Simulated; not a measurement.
# C_O in ThSO (P4/nmm), charge −2, part 2 of 2

Aim: the structure, spin and electronic states of C_O in ThSO (P4/nmm) with charge −2. The model is a cell of 48 host atoms with 1 O taken out and 1 C put in.

Plane-wave PAW DFT, r2SCAN; relaxation and single points of a defect supercell at fixed charge in a uniform background.

So far: Set-up; Relaxing the atoms, r2SCAN.

## Step 3: Single point

Level of this step: plane-wave PAW DFT, r2SCAN; single point of a charged defect supercell on the structure relaxed with r2SCAN.

The relaxed structure is kept and the sampling changed to a 2×2×2 shifted mesh. This run also reports how far each state near the gap is spread.

The sampling is now a 2×2×2 shifted mesh.

The input, qm2.point/input.yaml:

```yaml
crystal:
  checkpoint: "../qm2.relax.run"
  host: checkpoint
total_charge: -2
basis:
  ecutwfc: 500
  xc_grid: 2
hamiltonian:
  xc: r2scan
kpoints:
  mp_grid: { grid: [2, 2, 2], shift: [0.5, 0.5, 0.5] }
scf:
  occupations: { method: fermi_dirac, width: 0.01 }
  max_iter: 80
output:
  forces: true
  eigenvalues: true
  charged_corrections:
    epsilon: [7.75, 7.75, 7.21]
    static_epsilon: [26.59, 26.59, 20.78]
    defect_position: [0.5, 0.5, 0.5]
  eigenstates: { localisation: true }
  populations: true
checkpoint:
  read: "../qm2.relax.run"
  write: "../qm2.point.run"
  compress: false
  write_wavefunctions: false
  write_every: 100000
```

The run is started by

```bash
$ dft run input.yaml --threads 4 --pin off --max-ram 7536MiB --backend cpu --events-out ev --progress --plain --runs-dir out
```

Numbers of over 12 decimals in the logs are rounded to 6 here.

Output:

```text
[...]
crystal.checkpoint: the structure is that of <dir>, a `relax` run, at its step 5: its result, under r2scan at a charge of -2 e; 48 atoms read, 0 with a starting moment; crystal.structure_sha256 for this input is
Th: projections on atomic orbitals take those of the free atom [Xe 4f14 5d10] 5f0 6s2 6p6 6d2 7s2, of charge +0.00 (hamiltonian.pseudopotentials.projection_atoms); [...]
[...]
Crystal: 48 atoms, lattice volume = 856.856 Å³
Basis set: ecut = 500 eV, 21777 PW (Γ), exchange–correlation on 120×120×200 points (8 copies of the dense FFT grid, shifted against one another)
Bands: 240, of which v1, the nominal top of the filled ones, is band 192 counted from 1 (191 counted from 0)
Symmetry: 1 space group operations
[...]
k-points: 4 of 8 (time reversal used)
[...]
Stability of the state it starts from, as read at its close in the unpolarized treatment: not read negative (Ritz values of 1 − χ₀K, real part plus size of imaginary part, from 0.96 to 1.8, by its mixing steps under no symmetry)
[...]
SCF iter   8: F=-235274.205174 eV  HF=-235274.205174 eV  |F-HF|=1.18e-8  |Δ(HF+E_count)|=   1.58e-8  Δρ=1.57e-6  dr2=1.90e-8  dr2_τ=2.70e-9  ethr=2.60e-11  ⟨swp⟩=4.2  Hψ=2874  notcnv=0
SCF 1 converged in 8 iterations: F = -235274.205174 eV  dr2 = 1.90e-8
[...]
SCF converged after 8 iterations
Free energy (F): -235274.205174 eV
[...]
Internal energy: -235274.205174 eV  (E = F + TS)
E sigma→0 (E₀):  -235274.205174 eV
Fermi energy:    13.342857 eV
[...]
--- Forces (eV/Å), atoms counted from 1 ---
  atom   1  Th     0.04505249     0.00127486     0.01305213
  atom   2  Th     0.00000238     0.00451000     0.05011777
  [... 9 atoms left out ...]
  atom  12  O     -0.01593179    -0.01883194     0.00060151
  atom  13  Th     0.02086586    -0.00016595     0.01020800
  [... 10 atoms left out ...]
  atom  24  O     -0.01872508     0.01738295     0.00319894
  [... 7 atoms left out ...]
  atom  32  Th     0.00131245     0.02013992    -0.00952073
  [... 3 atoms left out ...]
  atom  36  O      0.01760479    -0.01687857    -0.00071003
  atom  37  Th    -0.02454668    -0.00110818     0.01146359
  [... 6 atoms left out ...]
  atom  44  Th     0.00020808    -0.02229915    -0.00972835
  [... 1 atom left out ...]
  atom  46  S     -0.04530076     0.00141424     0.05989957
  atom  47  C      0.00177760     0.00073180    -0.00347483
  atom  48  O      0.01999956     0.01662380    -0.00113454
  max |Σ_I F_I| component: 1.77e-3 eV/Å
[...]
F Makov-Payne    = n/a  (the rows are of the electrons' constant alone; dft place-levels tells what screens the charge)
[...]
--- Band table (eV) ---
[...]
[... further k-points left out ...]
--- Löwdin populations: 48 sites ---
  site symbol       q [e]
     0     Th     11.1195
     1     Th     11.1246
  [... 9 atoms left out ...]
    11      O      6.5207
    12     Th     11.1955
  [... 10 atoms left out ...]
    23      O      6.5207
  [... 7 atoms left out ...]
    31     Th     11.1957
  [... 3 atoms left out ...]
    35      O      6.5208
    36     Th     11.1956
  [... 6 atoms left out ...]
    43     Th     11.1955
  [... 1 atom left out ...]
    45      S      6.3674
    46      C      4.5456
    47      O      6.5207
  spilling = 0.002894 (of n_electrons = 384.000000)
```

Run time: 1.9 min. Hardware: 4 threads of Arm Neoverse V1, shared host; peak memory 5.1 GiB.

Under r2SCAN at a 2×2×2 shifted mesh the largest force component on this structure is 0.10 eV/Å, so it isn't at rest in these settings.

States next to the filling edge at the first k-point, on the run's own zero (eigenstates.tsv). The participation number counts the atoms that a state is spread over, of 48; bands count from 0.

```csv
spin,band,energy (eV),occupation,participation,largest share on,share
both,186,11.468,2.00,26.8,S10,0.06
both,187,11.596,2.00,27.0,S46,0.06
both,188,11.643,2.00,26.8,S10,0.06
both,189,12.339,2.00,4.7,C47,0.44
both,190,12.530,2.00,4.9,C47,0.43
both,191,12.570,2.00,5.0,C47,0.43
both,192,14.116,0.00,22.7,Th2,0.07
both,193,14.534,0.00,31.2,Th7,0.05
both,194,14.948,0.00,28.7,Th25,0.06
both,195,15.117,0.00,13.4,Th2,0.10
both,196,15.118,0.00,13.3,Th14,0.10
```

Under r2SCAN at the first k-point of a 2×2×2 shifted mesh, the highest filled state is spread over 5 of 48 atoms, and the lowest empty one, 1.55 eV above it, is spread over 23 of 48 atoms.

Valence electrons by atom (Löwdin), nearest atoms first, with the excess over far atoms of the same element, which can also hold differences between inequivalent host sites (the log counts sites from 0):

```csv
atom,distance from the centre (Å),electrons,excess
C47,0.01,4.546,-
Th37,2.33,11.196,0.070
Th44,2.33,11.195,0.070
Th32,2.34,11.196,0.070
Th13,2.34,11.196,0.070
O48,2.87,6.521,-0.015
O36,2.87,6.521,-0.015
O24,2.88,6.521,-0.015
```

From the caveats of place-levels on the r2SCAN run of this state at a 2×2×2 shifted mesh, each cut to its opening words:

- charge −2: it parts from the run at its places by a charge that spreads by about 2 Å along one vector (1.4 Å or more is wide), by its potential at epsilon [7.75, 7.75, [...]
- charge −2: its alignment with the host at atomic sites is doubtful: the mean over the far sites moves by +0.0644 eV from their farther parts to their nearer, more than [...]
- charge −2: its displacements don't fall off away from the defect: farther atoms stand 0.044 Å off the host's places

## Step 4: Results

```json
{
  "charge": "−2",
  "total moment": "none, the run has no spin polarisation",
  "energy gained in the first finished relaxation of this state as set up": "1.17 eV, from the randomly displaced start",
  "largest displacement from the ideal sites": "0.07 Å",
  "neighbours of C47": "Th 2.33, Th 2.34, Th 2.34, Th 2.34, O 2.87, O 2.87, O 2.87, O 2.87 Å",
  "move of C47 off its site": "0.00 Å",
  "highest filled state at the first k-point": "spread over 5 of 48 atoms",
  "lowest empty state at the first k-point": "1.55 eV above it, spread over 23 of 48 atoms"
}
```

**Reading.** At charge −2 the cell relaxes by 1.17 eV from its start (a figure that depends in part on that start) in its first finished relaxation; after the last one (r2SCAN) atoms stand up to 0.07 Å from the ideal sites; at the first k-point the highest filled state is spread over 5 of 48 atoms and the lowest empty one lies 1.55 eV above it. place-levels (r2SCAN) holds charge −2 at 0 μB (lowest) and 2 μB (1.26 eV over the lowest), and puts (−1/−2) at 0.91 eV above the valence top, with a gap of 1.51 eV. The energy fell by 1.168 eV from the randomly displaced start; against the sites as typed, S27 ends farthest off, by 0.07 Å, once the mean shift is taken out. Against a neutral run at the same places, place-levels reads the difference in charge as wide (1.99 Å where it is widest against the cell, wide from 1.38 Å); the carrier so read can be that of either run. Limits: the images are only 8.0 Å apart; r2SCAN makes the gap too small and tends to spread out bound carriers; spin–orbit coupling, which can matter with heavy atoms, is left out; force components of up to 0.10 eV/Å remain in a run at the final settings.

[Logs are printed without paths, hosts, clocks, repeated set-up lines and the standing remarks that a program may print on its own settings, such as how far it seeks lower states.]

[Hosts, paths, dates, database ids (printed as entryN), source tags and the programs' standing remarks are cut or masked in the printed files.]

[A defect's name tells the site on which it was built; relaxed atoms can leave that site.]

[For some hosts the program warned that the k-mesh of the response run may be too coarse for force constants and the static dielectric constant; such warnings are not shown here.]
